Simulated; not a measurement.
## Al2O3 (R-3c): V_O, q = +1

One charge state (+1) of a vacancy in Al2O3 (R-3c), run in a cell of 80 host atoms with 1 O taken out.

Method: plane-wave PAW DFT, PBEsol and r2SCAN; relaxation and single points of a defect supercell at fixed charge in a uniform background.

### Step 1. The starting structure

The cell holds 79 atoms: 32 Al and 47 O. Its edges and angles: a = 10.278 Å, b = 10.278 Å, c = 10.278 Å, α = 55.3°, β = 55.3°, γ = 55.3°. It derives from Al2O3 (space group R-3c). Nearest the centre at fractional (0.625, 0.278, 0.472): Al2 at 1.86 Å, Al41 at 1.86 Å, Al52 at 1.97 Å, Al53 at 1.97 Å, O16 at 2.53 Å, O79 at 2.53 Å, O18 at 2.62 Å, O57 at 2.62 Å. The cell carries charge +1.

As a file:

```xyz
79
Lattice="4.7733 2.7559 8.6752 -4.7733 2.7559 8.6752 0.0000 -5.5117 8.6752" Properties=species:S:1:pos:R:3 pbc="T T T"
Al    0.0000    0.0000    8.4317
Al    0.0000    0.0000   11.0876
Al    0.0000    0.0000    1.9253
Al    0.0000    0.0000    4.5811
O     0.9268   -1.3779    5.4220
O     1.6567    0.1137    7.5908
O    -1.6567   -0.1137    5.4220
O     0.7299    1.4916    5.4220
O    -0.7299   -1.4916    7.5908
O    -0.9268    1.3779    7.5908
Al    0.0000   -2.7559   12.7694
Al    0.0000   -2.7559   15.4252
Al    0.0000   -2.7559    6.2629
Al    0.0000   -2.7559    8.9188
O     0.9268   -4.1338    9.7597
O     1.6567   -2.6422   11.9285
O    -1.6567   -2.8696    9.7597
O     0.7299   -1.2642    9.7597
O    -0.7299   -4.2475   11.9285
O    -0.9268   -1.3779   11.9285
Al   -2.3867    1.3779   12.7694
Al   -2.3867    1.3779   15.4252
Al   -2.3867    1.3779    6.2629
Al   -2.3867    1.3779    8.9188
O    -1.4598    0.0000    9.7597
O    -0.7299    1.4916   11.9285
O    -4.0434    1.2642    9.7597
O    -1.6567    2.8696    9.7597
O    -3.1166   -0.1137   11.9285
O    -3.3135    2.7559   11.9285
Al   -2.3867   -1.3779   17.1070
Al   -2.3867   -1.3779   19.7628
Al   -2.3867   -1.3779   10.6005
Al   -2.3867   -1.3779   13.2564
O    -1.4598   -2.7559   14.0973
O    -0.7299   -1.2642   16.2661
O    -4.0434   -1.4916   14.0973
O    -1.6567    0.1137   14.0973
O    -3.1166   -2.8696   16.2661
O    -3.3135    0.0000   16.2661
Al    2.3867    1.3779   12.7694
Al    2.3867    1.3779   15.4252
Al    2.3867    1.3779    6.2629
Al    2.3867    1.3779    8.9188
O     3.3135    0.0000    9.7597
O     4.0434    1.4916   11.9285
O     0.7299    1.2642    9.7597
O     3.1166    2.8696    9.7597
O     1.4598    2.7559   11.9285
Al    2.3867   -1.3779   17.1070
Al    2.3867   -1.3779   19.7628
Al    2.3867   -1.3779   10.6005
Al    2.3867   -1.3779   13.2564
O     3.3135   -2.7559   14.0973
O     4.0434   -1.2642   16.2661
O     0.7299   -1.4916   14.0973
O     3.1166    0.1137   14.0973
O     1.6567   -2.8696   16.2661
O     1.4598    0.0000   16.2661
Al    0.0000    2.7559   17.1070
Al    0.0000    2.7559   19.7628
Al    0.0000    2.7559   10.6005
Al    0.0000    2.7559   13.2564
O     0.9268    1.3779   14.0973
O     1.6567    2.8696   16.2661
O    -1.6567    2.6422   14.0973
O     0.7299    4.2475   14.0973
O    -0.7299    1.2642   16.2661
O    -0.9268    4.1338   16.2661
Al    0.0000    0.0000   21.4446
Al    0.0000    0.0000   24.1004
Al    0.0000    0.0000   14.9382
Al    0.0000    0.0000   17.5940
O     0.9268   -1.3779   18.4349
O     1.6567    0.1137   20.6037
O    -1.6567   -0.1137   18.4349
O     0.7299    1.4916   18.4349
O    -0.7299   -1.4916   20.6037
O    -0.9268    1.3779   20.6037
```

Known beforehand: the electronic dielectric constant, (3.29, 3.29, 3.26), and the static one, (9.66, 9.66, 11.75), from a response run on this crystal (DFPT, PBEsol) at that run's own cell.

The cell's shortest repeat is 9.5 Å.

The total moment is held at 1 μB.

### Step 2. Geometry, PBEsol

Each atom starts 0.05 Å or so off its site in a random direction: a symmetric start keeps its symmetry, and would miss off-centre moves and Jahn–Teller distortions. Forces are taken at one point at (¼, ¼, ¼). The cell holds 1 electron fewer than the neutral one, with a uniform background that keeps it neutral on the whole. The electron count is odd, so at least one spin is unpaired; this run locks the moment at 1 μB.

The input, qp1_M1.relax/input.yaml:

```yaml
crystal:
  lattice:
    - [2.38665266, 1.37793456, 4.33762254]
    - [-2.38665266, 1.37793456, 4.33762254]
    - [0.0, -2.75586912, 4.33762254]
  atoms:
    - { symbol: Al, position: [0.6479532, 0.6479532, 0.6479532] }
    - { symbol: Al, position: [0.8520468, 0.8520468, 0.8520468] }
    - { symbol: Al, position: [0.1479532, 0.1479532, 0.1479532] }
    - { symbol: Al, position: [0.3520468, 0.3520468, 0.3520468] }
    - { symbol: O, position: [0.44416831, 0.05583169, 0.75] }
    - { symbol: O, position: [0.94416831, 0.25, 0.55583169] }
    - { symbol: O, position: [0.05583169, 0.75, 0.44416831] }
    - { symbol: O, position: [0.75, 0.44416831, 0.05583169] }
    - { symbol: O, position: [0.25, 0.55583169, 0.94416831] }
    - { symbol: O, position: [0.55583169, 0.94416831, 0.25] }
  supercell: [2, 2, 2]
  defects: [{ vacancy: 48 }]
total_charge: 1
basis:
  ecutwfc: 420
  xc_grid: 2
hamiltonian:
  xc: pbesol
  pseudopotentials: { kind: paw, paw: { folder: soft_1 }, xc_functional: pbe }
kpoints:
  mp_grid: { grid: [1, 1, 1], shift: [0.25, 0.25, 0.25] }
magnetization:
  spin_polarized: true
  initial_magnetization: 1
  spin_locking: { lock_magnetization: hard }
scf:
  occupations: { method: fixed }
  max_iter: 100
output:
  forces: true
  charged_corrections: { epsilon: [3.29, 3.29, 3.26], static_epsilon: [9.66, 9.66, 11.75] }
relax:
  f_tol: 0.02
  max_steps: 80
  random_displacement: { amplitude: 0.05, seed: 6127 }
checkpoint:
  write: "../qp1_M1.relax.run"
  compress: false
  write_wavefunctions: true
  write_every: 100000
```

Started as:

```sh
$ dft run input.yaml --threads 4 --pin off --max-ram 7536MiB --backend cpu --events-out ev --progress --plain --runs-dir out
```

Numbers of over 12 decimals in the logs are rounded to 6 here.

The log of the run:

```text
[... repeated set-up lines and file paths are left out, and long positions are rounded to six places ...]
Engine: dft, aarch64-unknown-linux-gnu
Pseudopotentials: kind: paw
Pseudopotential: Al, paw, valence charge 3, recommended cutoff 420 eV (normal), soft_1/Al.paw
Pseudopotential: O, paw, valence charge 6, recommended cutoff 420 eV (normal), soft_1/O.paw
Functional definition: PBEsol
  exchange = pbesol_x
  correlation = pbesol_c
Crystal: 79 atoms, lattice volume = 684.717 Å³
Basis set: ecut = 420 eV, 13355 PW (Γ), exchange–correlation on 144×144×144 points (8 copies of the dense FFT grid, shifted against one another)
Bands: 268, of which v1, the nominal top of the filled ones, is band 189 counted from 1 (188 counted from 0)
Symmetry: 1 space group operations
k-points: 1
Non-local potential: Al, projectors of the file, l = 0: 2, l = 1: 2, l = 2: 1
Non-local potential: O, projectors of the file, l = 0: 2, l = 1: 2, l = 2: 1
PAW form: soft (Blöchl's): semilocal exchange-correlation on the pseudo side does not see the compensation charge
PAW frozen core: Al, regenerated for the run's functional, and the local potential with it (the file was generated under x = pbe(κ = 0.804, μ = 0.219515), c = pbe(β = 0.066725))
PAW frozen core: O, regenerated for the run's functional, and the local potential with it (the file was generated under x = pbe(κ = 0.804, μ = 0.219515), c = pbe(β = 0.066725))
PAW one-centre angular grid: Al, 110 points (default); XC on 64 Gauss nodes
PAW one-centre angular grid: O, 110 points (default); XC on 64 Gauss nodes
Initial density: superposition of atomic densities (chi_scale 0.1, normalization cell, long waves kept (reshape's long-wave potential 0.18 eV rms))
Starting moments: Σ|m| = 1 μB on 79 of 79 sites
Initial wavefunctions: pseudopotential atomic-orbital guess
Functional: x = pbesol(κ = 0.804, μ = 0.123457), c = pbesol(β = 0.046)
SCF iter   1: F=—  HF=-43301.724238 eV  |F-HF|=—  |Δ(HF+E_count)|=         —  Δρ=6.18e-2 (↑6.07e-2 ↓6.18e-2)  dr2=9.83e1  dr2_m=8.80e-2  M=1.000 μB ∫|m|=1.016 μB  β_m=0.30  ethr=3.10e-3  ⟨swp⟩=5.0  Hψ=1612  notcnv=0  defer=154
preconditioner: auto → Resta (q_TF=auto, 2.470 Å⁻¹)  ε∞=3.3  [insulator: Δε(μ)=3.431 eV  Ē_g=18.186 eV  n_scr=174 (ndim 8)  ℏωp=27.6 eV  f_vac=0.000  ε∞_Penn≈3.3]
spin=Collinear: Resta preconditioning applied to the charge; magnetization (m = ρ↑ − ρ↓) channel mixes plain (no charge-response kernel on spin).
SCF iter   2: F=—  HF=-43280.285264 eV  |F-HF|=—  |Δ(HF+E_count)|=    2.14e1  Δρ=2.94e-2 (↑2.87e-2 ↓2.94e-2)  dr2=2.36e1  dr2_m=4.47e-2  M=1.000 μB ∫|m|=1.015 μB  β_m=0.43  ethr=3.10e-3  ⟨swp⟩=2.0  Hψ=916  notcnv=0  defer=151
SCF iter   3: F=—  HF=-43274.041914 eV  |F-HF|=—  |Δ(HF+E_count)|=    6.24e0  Δρ=1.27e-2 (↑1.26e-2 ↓1.27e-2)  dr2=2.17e0  dr2_m=7.73e-3  M=1.000 μB ∫|m|=1.038 μB  β_m=0.70  ethr=3.10e-3  ⟨swp⟩=2.0  Hψ=802  notcnv=0  defer=151
SCF iter   4: F=—  HF=-43273.635616 eV  |F-HF|=—  |Δ(HF+E_count)|=   4.06e-1  Δρ=1.03e-3 (↑1.03e-3 ↓9.91e-4)  dr2=1.94e-2  dr2_m=6.33e-5  M=1.000 μB ∫|m|=1.040 μB  β_m=0.73  ethr=5.76e-4  ⟨swp⟩=2.0  Hψ=557  notcnv=0  defer=155
SCF iter   5: F=—  HF=-43273.639581 eV  |F-HF|=—  |Δ(HF+E_count)|=   3.96e-3  Δρ=4.93e-4 (↑4.91e-4 ↓4.93e-4)  dr2=4.58e-3  dr2_m=1.00e-5  M=1.000 μB ∫|m|=1.035 μB  β_m=0.70  ethr=5.15e-6  ⟨swp⟩=2.5  Hψ=763  notcnv=0  defer=155
SCF iter   6: F=—  HF=-43273.640301 eV  |F-HF|=—  |Δ(HF+E_count)|=   7.21e-4  Δρ=1.95e-4 (↑1.95e-4 ↓1.90e-4)  dr2=7.60e-4  dr2_m=2.82e-6  M=1.000 μB ∫|m|=1.034 μB  β_m=0.77  ethr=1.21e-6  ⟨swp⟩=2.5  Hψ=812  notcnv=0  defer=155
SCF iter   7: F=—  HF=-43273.640558 eV  |F-HF|=—  |Δ(HF+E_count)|=   2.57e-4  Δρ=5.36e-5 (↑5.36e-5 ↓5.32e-5)  dr2=6.79e-5  dr2_m=1.62e-7  M=1.000 μB ∫|m|=1.033 μB  β_m=0.82  ethr=2.02e-7  ⟨swp⟩=2.0  Hψ=665  notcnv=0  defer=155
SCF iter   8: F=—  HF=-43273.640595 eV  |F-HF|=—  |Δ(HF+E_count)|=   3.66e-5  Δρ=3.63e-5 (↑3.47e-5 ↓3.63e-5)  dr2=2.54e-5  dr2_m=1.75e-8  M=1.000 μB ∫|m|=1.033 μB  β_m=0.69  ethr=2.65e-9  ⟨swp⟩=4.0  Hψ=1515  notcnv=0
SCF iter   9: F=-43273.640591 eV  HF=-43273.640591 eV  |F-HF|=2.11e-7  |Δ(HF+E_count)|=   3.72e-6  Δρ=5.03e-6 (↑5.03e-6 ↓4.83e-6)  dr2=4.12e-7  dr2_m=2.48e-9  M=1.000 μB ∫|m|=1.033 μB  ethr=2.65e-9  ⟨swp⟩=4.0  Hψ=1290  notcnv=0
SCF 1 converged in 9 iterations: F = -43273.640591 eV  dr2 = 4.12e-7
  greatest PAW one-centre occupation: 0.858 electrons in one spin orbital (limit 2), on the O atom at site 78 (counted from 0), in its partial waves of l = 0
relax step   1: F+E_penalty+E_count = -43273.64059116 eV  Δ(F+E_penalty+E_count) = +0.000e0 eV  max|allowed force component| = 2.659e0 eV/Å  Δτ_max = 0.0000 Å  (9 SCF iters, dr2 threshold 1.00e-5 eV, accepted)
[... the SCF cycles and remarks between the steps are left out from here to the last step ...]
relax step   2: F+E_penalty+E_count = -43275.29889531 eV  Δ(F+E_penalty+E_count) = -1.658e0 eV  max|allowed force component| = 1.158e0 eV/Å  Δτ_max = 0.0869 Å  (5 SCF iters, dr2 threshold 1.00e-4 eV, accepted)
relax step   3: F+E_penalty+E_count = -43276.09278200 eV  Δ(F+E_penalty+E_count) = -7.939e-1 eV  max|allowed force component| = 4.584e-2 eV/Å  Δτ_max = 0.0720 Å  (5 SCF iters, dr2 threshold 8.38e-5 eV, accepted)
relax step   4: F+E_penalty+E_count = -43276.09279823 eV  Δ(F+E_penalty+E_count) = -1.623e-5 eV  max|allowed force component| = 4.593e-2 eV/Å  Δτ_max = 0.0000 Å  (5 SCF iters, accepted)
SCF iter   1: F=—  HF=-43276.094322 eV  |F-HF|=—  |Δ(HF+E_count)|=         —  Δρ=1.87e-4 (↑1.84e-4 ↓1.87e-4)  dr2=9.80e-4  dr2_m=2.52e-6  M=1.000 μB ∫|m|=1.029 μB  β_m=0.30  ethr=3.27e-6  ⟨swp⟩=4.0  Hψ=1031  notcnv=0  defer=155
SCF iter   2: F=—  HF=-43276.094143 eV  |F-HF|=—  |Δ(HF+E_count)|=   1.79e-4  Δρ=1.29e-4 (↑1.28e-4 ↓1.29e-4)  dr2=4.68e-4  dr2_m=1.52e-6  M=1.000 μB ∫|m|=1.029 μB  β_m=0.62  ethr=2.60e-7  ⟨swp⟩=1.0  Hψ=552  notcnv=0  defer=155
SCF iter   3: F=—  HF=-43276.094011 eV  |F-HF|=—  |Δ(HF+E_count)|=   1.32e-4  Δρ=2.64e-5 (↑2.63e-5 ↓2.64e-5)  dr2=1.29e-5  dr2_m=6.11e-8  M=1.000 μB ∫|m|=1.029 μB  β_m=0.61  ethr=1.24e-7  ⟨swp⟩=2.0  Hψ=670  notcnv=0  defer=149
SCF iter   4: F=—  HF=-43276.094451 eV  |F-HF|=—  |Δ(HF+E_count)|=   4.40e-4  Δρ=9.78e-6 (↑9.78e-6 ↓9.57e-6)  dr2=1.71e-6  dr2_m=1.10e-8  M=1.000 μB ∫|m|=1.029 μB  β_m=0.76  ethr=3.43e-9  ⟨swp⟩=2.0  Hψ=714  notcnv=0  defer=149
iter 5 did not close the SCF: its close was put off for a magnetic moment that had not settled (scf_convergence_deferred on its scf_iter line)
SCF iter   5: F=-43276.094450 eV  HF=-43276.094450 eV  |F-HF|=4.56e-8  |Δ(HF+E_count)|=   1.34e-7  Δρ=2.14e-6 (↑2.10e-6 ↓2.14e-6)  dr2=9.11e-8  dr2_m=4.33e-10  M=1.000 μB ∫|m|=1.030 μB  β_m=0.74  ethr=2.65e-11  ⟨swp⟩=2.5  Hψ=1546  notcnv=0
SCF iter   6: F=-43276.094450 eV  HF=-43276.094450 eV  |F-HF|=6.34e-9  |Δ(HF+E_count)|=   4.34e-9  Δρ=9.54e-7 (↑9.13e-7 ↓9.54e-7)  dr2=1.55e-8  dr2_m=1.62e-10  M=1.000 μB ∫|m|=1.030 μB  ethr=2.42e-11  ⟨swp⟩=2.0  Hψ=1335  notcnv=0
SCF 5 converged in 6 iterations: F = -43276.094450 eV  dr2 = 1.55e-8
relax step   5: F+E_penalty+E_count = -43276.09445044 eV  Δ(F+E_penalty+E_count) = -1.652e-3 eV  max|allowed force component| = 6.120e-3 eV/Å  Δτ_max = 0.0050 Å  (6 SCF iters, accepted)
NSCF: frozen V_eff on 1 k-points
the band table was solved once a step of the walk had ended and its energy, with any forces and stress, was formed, with the checks that follow a solve (2813 applications of the Hamiltonian). They found nothing against the state; [...]
SCF converged after 6 iterations
Stability checked in part: among states of this total moment the steps that led to this state did not find it unstable. No probe was made; neither looks for a lower state of another moment (fixed_total_moment; see scf.lower_state_search)
Magnetization: 1.0000 μB (189.0000 up, 188.0000 down)
Absolute magnetization: 1.0323 μB (∫|ρ↑−ρ↓|, with the PAW one-centre terms)
Spin contamination: 0.0020 ħ² per cell (⟨S²⟩ above its minimum at these occupations)
Per-site moments (μB) at R_I (Å): [(0.000187659, 0.761858), (0.019243, 0.760085), (0.000189776, 0.765757), [... 76 left out ...]
Free energy (F): -43276.094450 eV
Harris-Foulkes:  -43276.094450 eV  (|F-HF|=6.34e-9)
Internal energy: -43276.094450 eV  (E = F + TS)
E sigma→0 (E₀):  -43276.094450 eV
Fermi energy:    9.806141 (↑ 9.806141, ↓ 7.324348) eV
--- Per-component energies (eV) ---
  E_band       = 404.752697
  E_kinetic    = 8901.538594
  E_local      = -15799.441048  (includes V_loc(G=0)·N_el)
  E_nonlocal   = 2771.364629
  E_hartree    = 6008.969632
  E_xc         = -4596.832054
  E_vxc        = -5307.461952  (∫ρ·V_xc dr)
  E_paw        = -22019.211757  (= ΣΔE_a)
  E_vpaw       = -2179.221825  (= ΣTr[D̂ρ^β])
  E_aug_tail   = 0.037212  (compensation charges beyond the density's cutoff)
  E_ewald      = -18544.790640
  E_core_change = 2.270982  (= ΣΔE_core)
  E_smearing   = -0.000000  (= −TS)
  E_closure    = -0.000000  (closes the sum)
  E_deformation_potential = 18.414363  (in the stress; not in F)
  Σ components = -43276.094450   (vs F -43276.094450, Δ=0.00e0)
--- Forces (eV/Å), atoms counted from 1 ---
  atom   1  Al    -0.00126208     0.00017977    -0.00265775
  atom   2  Al     0.00277055     0.00007125     0.00189763
  [... 13 atoms left out ...]
  atom  16  O      0.00254105     0.00299916     0.00101351
  [... 1 atom left out ...]
  atom  18  O      0.00049113     0.00145384     0.00048796
  [... 22 atoms left out ...]
  atom  41  Al     0.00074697     0.00144836     0.00054219
  [... 3 atoms left out ...]
  atom  45  O     -0.00077723    -0.00086265     0.00153649
  [... 6 atoms left out ...]
  atom  52  Al     0.00098051    -0.00291501    -0.00397501
  atom  53  Al    -0.00105941    -0.00611983     0.00434581
  [... 3 atoms left out ...]
  atom  57  O     -0.00410456     0.00016677    -0.00539061
  [... 6 atoms left out ...]
  atom  64  O      0.00006787     0.00057762    -0.00118495
  [... 14 atoms left out ...]
  atom  79  O     -0.00445913     0.00216119    -0.00038760
  max |Σ_I F_I| component: 2.71e-5 eV/Å
--- Charged-cell corrections in eV (Makov–Payne, q = +1.000 e, ε = [9.660, 9.660, 11.750]) ---
  F (periodic)     = -43276.094450  (uncorrected; the corrections below are reported, never added to it)
  E_corr1          = +0.228800  (monopole, q²α_M/2ε̄L, of the cell on which ε is isotropic)
  F Makov-Payne    = -43275.865651  (F + E_corr1; no measured alignment; for a localised charge, not one spread in a band: unchecked)
  no potential alignment in this run, which stands beside a crystal: run the host's input off dft write-host-input, and read the two finished runs by dft place-levels (neither reads a slab, a wire or a sheet, whose cell leaves a vacuum)
--- Band table (eV) ---
  k-point 0 ↑: bands = ["-11.6306", "-11.1217", "-10.7236", "-10.6744", [... 260 left out ...] "20.2244", "20.3181", "20.4263", "20.4606"]
  k-point 0 ↓: bands = ["-11.6229", "-11.1134", "-10.7146", "-10.6613", [... 260 left out ...] "20.2491", "20.3504", "20.4438", "20.4798"]
--- Relaxed structure (5 steps of the walk, 5 accepted, 0 SCFs on fresh bases) ---
  F+E_penalty+E_count = -43276.09445044 eV   max|allowed force component| = 6.120e-3 eV/Å
  atoms:
    - { symbol: Al, position: [0.322373, 0.323224, 0.322893] }
    - { symbol: Al, position: [0.414033, 0.433990, 0.422660] }
    [... 13 atoms left out ...]
    - { symbol: O, position: [0.475301, 0.128300, 0.770456] }
    [... 1 atom left out ...]
    - { symbol: O, position: [0.376835, 0.222975, 0.527639] }
    [... 22 atoms left out ...]
    - { symbol: Al, position: [0.834638, 0.327881, 0.316611] }
    [... 3 atoms left out ...]
    - { symbol: O, position: [0.719103, 0.033016, 0.376951] }
    [... 6 atoms left out ...]
    - { symbol: Al, position: [0.569689, 0.064171, 0.580262] }
    - { symbol: Al, position: [0.679088, 0.170295, 0.686356] }
    [... 3 atoms left out ...]
    - { symbol: O, position: [0.871951, 0.222910, 0.527605] }
    [... 6 atoms left out ...]
    - { symbol: O, position: [0.721381, 0.525830, 0.375138] }
    [... 14 atoms left out ...]
    - { symbol: O, position: [0.773458, 0.980065, 0.622277] }
```

Run time: 87 s. Hardware: 4 threads of Arm Neoverse V1, shared host; peak memory 2.1 GiB; 5.7 min of CPU time.

The steps of the relaxation:

| step | energy less that of the first step (eV) | largest force component (eV/Å) |
| --- | --- | --- |
| 1 | 0.0000 | 2.6588 |
| 2 | -1.6583 | 1.1581 |
| 3 | -2.4522 | 0.0458 |
| 4 | -2.4522 | 0.0459 |
| 5 | -2.4539 | 0.0061 |

The atoms that moved most (Å, from the sites as typed, ahead of the random displacement, the mean shift of all atoms taken out):

| atom | dx | dy | dz | length |
| --- | --- | --- | --- | --- |
| Al2 | -0.091 | 0.010 | -0.063 | 0.111 |
| Al41 | 0.036 | 0.083 | 0.063 | 0.111 |
| Al52 | 0.031 | -0.071 | -0.067 | 0.102 |
| Al53 | 0.046 | -0.062 | 0.067 | 0.102 |
| O16 | 0.004 | 0.062 | -0.008 | 0.062 |
| O79 | -0.055 | 0.027 | 0.008 | 0.062 |
| O45 | -0.034 | -0.002 | 0.036 | 0.050 |
| O56 | 0.019 | 0.028 | -0.036 | 0.049 |

The largest force component ends at 0.0061 eV/Å, within the tolerance of 0.02 eV/Å. The energy fell by 2.45 eV, counted from the randomly displaced start.

Neighbours of the ideal centre at the end:

| atom | distance (Å) |
| --- | --- |
| Al41 | 1.967 |
| Al2 | 1.976 |
| Al53 | 2.075 |
| Al52 | 2.076 |
| O79 | 2.465 |
| O16 | 2.469 |
| O57 | 2.595 |
| O18 | 2.601 |

[end of part 1 of 3]

[Logs are printed without paths, hosts, clocks, repeated set-up lines and the standing remarks that a program may print on its own settings, such as how far it seeks lower states.]

[Hosts, paths, dates, database ids (printed as entryN), source tags and the programs' standing remarks are cut or masked in the printed files.]

[A defect's name tells the site on which it was built; relaxed atoms can leave that site.]

[For some hosts the program warned that the k-mesh of the response run may be too coarse for force constants and the static dielectric constant; such warnings are not shown here.]
